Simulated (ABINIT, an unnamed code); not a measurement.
# Excitons of Li2HN (Imm2) on ever denser meshes, part 3 of 3

Aim: follow the lowest exciton of Li2HN (Imm2) as the mesh is refined.

ABINIT 10.8.3 and the unnamed code; LDA and many-body steps on it, plane waves. Known limits of the many-body steps: not at the basis limit; coarse k mesh; bindings not settled in the k mesh.

So far. Step 12 (Empty states on the mesh, 8×8×8 mesh, 22 bands): On this mesh the gap is 2.886 eV.

## (13) Denser, shifted k mesh (8×8×8)

This step: Bethe-Salpeter equation on LDA with a scissors shift, plane waves, norm-conserving pseudopotentials.

run.abi

```
acell 3*1.0 Angstrom
rprim 
  -1.773195000000 2.707375000000 1.727571000000
  1.773195000000 -2.707375000000 1.727571000000
  1.773195000000 2.707375000000 -1.727571000000
ntypat 3
znucl 3 1 7
natom 4
typat 1 1 2 3
xred 
  0.805913000000 0.522038000000 0.283875000000
  0.238163000000 0.522038000000 0.716125000000
  0.237489000000 0.237489000000 0.000000000000
  0.938435000000 0.938435000000 0.000000000000
pp_dirpath "pseudos"
pseudos "Li.upf, H.upf, N.upf"
ecut 36
ngkpt 8 8 8
nshiftk 1
shiftk 0.11 0.21 0.31
kptopt 3
chksymbreak 0
istwfk *1
occopt 1
irdwfk 1
optdriver 99
bs_calctype 1
mbpt_sciss 1.712 eV
bs_loband 4
nband 9
bs_exchange_term 1
bs_coulomb_term 21
bs_coupling 0
bs_algorithm 2
bs_freq_mesh 0 11 0.1 eV
zcut 0.15 eV
ecuteps 3
ecutwfn 18
inclvkb 2
mdf_epsinf 3.66
irdden 1
bs_haydock_niter 300
bs_haydock_tol -0.02 0
indata_prefix "in"
outdata_prefix "out"
tmpdata_prefix "tmp"
```

The run is started by

```
$ OMP_NUM_THREADS=1 mpirun -n 4 abinit run.abi > log
```

Numbers of over 12 decimals in the logs are rounded to 6 here.

Log:

```text
.Version 10.8.3 of ABINIT. v10.8.2 released Aug 2026.

 Symmetries : space group Im m 2 (# 44); Bravais oI (body-center ortho.)
[... echo of the input left out ...]
== DATASET  1 ==================================================================
-   mpi_nproc: 4, omp_nthreads: 1 (-1 if OMP is not activated)

--- !DatasetInfo
iteration_state: {dtset: 1, }
dimensions: {natom: 4, nkpt: 512, mband: 9, nsppol: 1, nspinor: 1, nspden: 1, mpw: 830, }
cutoff_energies: {ecut:  18.0, pawecutdg:  -1.0, }
[...]
0.1000   3.2931   0.0019   2.8143   0.0008   3.2643   0.0018
   0.2000   3.2950   0.0038   2.8151   0.0017   3.2661   0.0035
[...]
0.8000   3.3338   0.0160   2.8320   0.0068   3.3019   0.0147
   0.9000   3.3451   0.0182   2.8368   0.0077   3.3124   0.0167

== END DATASET(S) ==============================================================
================================================================================

 -outvars: echo values of variables after computation  --------
           etotal      0.0000000000E+00
            nband           9
             nkpt         512
          spgroup          44
 [... the other variables as echoed above ...]

 Calculation completed.
```

Hardware: 4 MPI ranks of Arm Neoverse V1, shared host.

Numbers from this step:

```yaml
direct_gap_of_the_transition_levels: 4.770 eV
transitions_in_the_window: 4608
coulomb_term_of_one_mesh_cell: 0.4350 eV
```

## (14) Two recursion steps

Changes to run.abi since step 13:

```diff
@@ -17,6 +17,6 @@
 ecut 36
-ngkpt 8 8 8
+ngkpt 4 4 4
 nshiftk 1
-shiftk 0.11 0.21 0.31
-kptopt 3
+shiftk 0 0 0
+kptopt 1
 chksymbreak 0
@@ -28,17 +28,15 @@
 mbpt_sciss 1.712 eV
-bs_loband 4
-nband 9
+bs_loband 5
+nband 8
 bs_exchange_term 1
-bs_coulomb_term 21
+bs_coulomb_term 11
 bs_coupling 0
 bs_algorithm 2
-bs_freq_mesh 0 11 0.1 eV
+bs_freq_mesh 0 8 0.05 eV
 zcut 0.15 eV
-ecuteps 3
+ecuteps 4
 ecutwfn 18
 inclvkb 2
-mdf_epsinf 3.66
-irdden 1
-bs_haydock_niter 300
-bs_haydock_tol -0.02 0
+irdscr 1
+bs_haydock_niter 2
 indata_prefix "in"
```

Log:

```text
.Version 10.8.3 of ABINIT. v10.8.2 released Aug 2026.

 Symmetries : space group Im m 2 (# 44); Bravais oI (body-center ortho.)
[... echo of the input left out ...]
== DATASET  1 ==================================================================
-   mpi_nproc: 4, omp_nthreads: 1 (-1 if OMP is not activated)

--- !DatasetInfo
iteration_state: {dtset: 1, }
dimensions: {natom: 4, nkpt: 18, mband: 8, nsppol: 1, nspinor: 1, nspden: 1, mpw: 828, }
cutoff_energies: {ecut:  18.0, pawecutdg:  -1.0, }
electrons: {nelect:   1.20000000E+01, charge:   0.00000000E+00, occopt:   1.00000000E+00, tsmear:   1.00000000E-02, }

 Exciton: Calculation of dielectric properties by solving the Bethe-Salpeter equation
 in frequency domain and reciprocal space on a transitions basis set.
 Based on a program developed by L. Reining, V. Olevano, F. Sottile,
 S. Albrecht, and G. Onida. Incorporated in ABINIT by M. Giantomassi.

.Using double precision arithmetic ; gwpc =  8

[... cell and pseudopotentials left out ...]
--------------------------------------------------------------------------------

 ==== K-mesh for the wavefunctions ====
 Number of points in the irreducible wedge :    18
[... list of points left out ...]
 Together with  4 symmetry operations and time-reversal symmetry
 yields    64 points in the full Brillouin Zone.

 ==== Q-mesh for the screening function ====
 Number of points in the irreducible wedge :    18
[... list of points left out ...]
 Together with  4 symmetry operations and time-reversal symmetry
 yields    64 points in the full Brillouin Zone.

 vcoul_init : cutoff-mode = AUXILIARY_FUNCTION
 q-points for optical limit:   1
     1)      0.000010    0.000020    0.000030
 setmesh: FFT mesh size selected  =    15x   15x   15
[...]
q = (  0.876015  0.000000  0.000000) [r.l.u.]
 q = (  0.000000  0.744314  0.000000) [r.l.u.]
 q = (  0.000000  0.000000  0.892268) [r.l.u.]
 q = ( -0.533305  0.533305  0.533305) [r.l.u.]
 q = (  0.814268 -0.814268  0.814268) [r.l.u.]
 q = (  0.519583  0.519583 -0.519583) [r.l.u.]
 Number of electrons calculated from density =   11.9893; Expected =   12.0000
 average of density, n =  0.053555
 r_s =    1.6458
 omega_plasma =   22.3231 [eV]

. Writing resonant excitonic Hamiltonian on file out_BSR; file size=   0.00 [Gb].
 Writing KS-RPA macroscopic dielectric function without local fields to file: out_RPA_NLF_MDF
 Writing GW-RPA macroscopic dielectric function without local fields to file: out_GW_NLF_MDF
 WARNING: Haydock algorithm did not converge within   2.00E-02 after 2 iterations.
 WARNING: Haydock algorithm did not converge within   2.00E-02 after 2 iterations.
 WARNING: Haydock algorithm did not converge within   2.00E-02 after 2 iterations.
 WARNING: Haydock algorithm did not converge within   2.00E-02 after 2 iterations.
 WARNING: Haydock algorithm did not converge within   2.00E-02 after 2 iterations.
 WARNING: Haydock algorithm did not converge within   2.00E-02 after 2 iterations.
 Writing EXC Macroscopic dielectric function to file: out_EXC_MDF

 Macroscopic dielectric function:
 omega [eV] <KS_RPA_nlf>  <GW_RPA_nlf>  <BSE>
   0.0000   2.5267   0.0000   2.1541   0.0000   2.5614   0.0000
   0.0500   2.5268   0.0009   2.1541   0.0004   2.5610  -0.0022
   0.1000   2.5273   0.0019   2.1543   0.0007   2.5600  -0.0045
[...]
0.4000   2.5367   0.0077   2.1579   0.0029   2.5371  -0.0205
   0.4500   2.5394   0.0087   2.1589   0.0033   2.5300  -0.0239

== END DATASET(S) ==============================================================
================================================================================

 -outvars: echo values of variables after computation  --------
           etotal      0.0000000000E+00
            nband           8
             nkpt          18
          spgroup          44
 [... the other variables as echoed above ...]

 Calculation completed.
```

The run ended normally, though the input holds a fault or crude settings.

The fault put into this input: two recursion steps.

## (15) The runs together

```tsv
run	mesh	transitions	broadening (eV)	direct gap (eV)	lowest state (eV)	binding (eV)	mesh cell's term (eV)	tallest peak (eV)	height
excitons	4×4×4	576	0.15	4.563	3.653	0.910	0.909	6.50	6.18
triplet (no exchange term)	4×4×4	384	0.15	4.563	3.602	0.962	0.909	-	-
beyond Tamm-Dancoff	4×4×4	384	0.15	4.563	3.650	0.913	0.909	6.50	5.91
model screening	4×4×4	576	0.15	4.563	-	-	0.870	6.60	5.83
denser, shifted k mesh (6×6×6)	6×6×6	1944	0.15	4.905	-	-	0.580	6.90	5.70
denser, shifted k mesh (8×8×8)	8×8×8	4608	0.15	4.770	-	-	0.435	6.90	5.85
```

## (16) Summary of results

```json
{
  "excitons": "lowest state 3.653 eV (not settled in the k mesh)",
  "triplet (no exchange term)": "lowest state 3.602 eV (not settled in the k mesh)",
  "beyond Tamm-Dancoff": "lowest state 3.650 eV (not settled in the k mesh)",
  "model screening": "tallest peak 6.6 eV",
  "denser, shifted k mesh (6×6×6)": "tallest peak 6.9 eV",
  "denser, shifted k mesh (8×8×8)": "tallest peak 6.9 eV"
}
```

On the 4×4×4 mesh the lowest exciton lies at 3.653 eV, 0.910 eV below the direct gap; one cell of the mesh carries a screened Coulomb term of 0.91 eV by a cubic estimate, rough for this lattice, so this binding is not shown settled. Triplet (no exchange term), against «excitons (4×4×4)»: the lowest state moves by −0.052 eV (keys changed: nband, bs_exchange_term and bs_freq_mesh). Triplets are dark. Beyond Tamm-Dancoff, against «excitons (4×4×4)»: the lowest state stays within 0.01 eV (keys changed: nband, bs_coupling and bs_freq_mesh). Model screening, against «excitons (4×4×4)»: the tallest peak goes from 6.50 eV to 6.60 eV (keys changed: bs_coulomb_term, bs_algorithm, irdscr, mdf_epsinf, irdden, bs_haydock_niter and bs_haydock_tol). Denser, shifted k mesh (6×6×6), against «model screening (4×4×4)»: the tallest peak goes from 6.60 eV to 6.90 eV (keys changed: ngkpt, shiftk, kptopt and ecuteps). Denser, shifted k mesh (8×8×8), against «denser, shifted k mesh (6×6×6)»: the tallest peak stays (keys changed: ngkpt). For «beyond Tamm-Dancoff» the program prints the energy to 0.01 eV alone, so further digits and smaller shifts mean nothing. A rigid shift treats all transitions alike. In the G0W0 table the openings from the upper filled bands to the empty bands at the same k run from +1.67 to +2.52 eV (median +2.11), where the shift is +1.71 eV, so peaks stand off by such differences. Lines within a few meV of each other can be one level split by numerical noise, or distinct levels. Screening is static and electronic alone, and only transitions inside the band window count. The 4×4×4 mesh is coarse for this cell, which bears on the long-range parts of exchange and screening.

[Paths, hosts, dates, memory and timing lines, banners, echoed tables and standing remarks are left out of the program output.]

[Logs are printed without paths, hosts, clocks, repeated set-up lines and the standing remarks that a program may print on its own settings, such as how far it seeks lower states.]

[Runs of the session that timed out or met a known fault of the program may be left out.]

[Hosts, paths, dates, database ids (printed as entryN), source tags and the programs' standing remarks are cut or masked in the printed files.]

[G0W0 gaps are taken among the corrected bands and points alone; a level outside them can change the order at an edge.]

[Where the unnamed code stands beside ABINIT at settings called matched, ABINIT's density can come from a denser mesh and the files from another edition; pairs whose starting gaps differed by over 0.03 eV were left out, so agreement reads better than it is.]
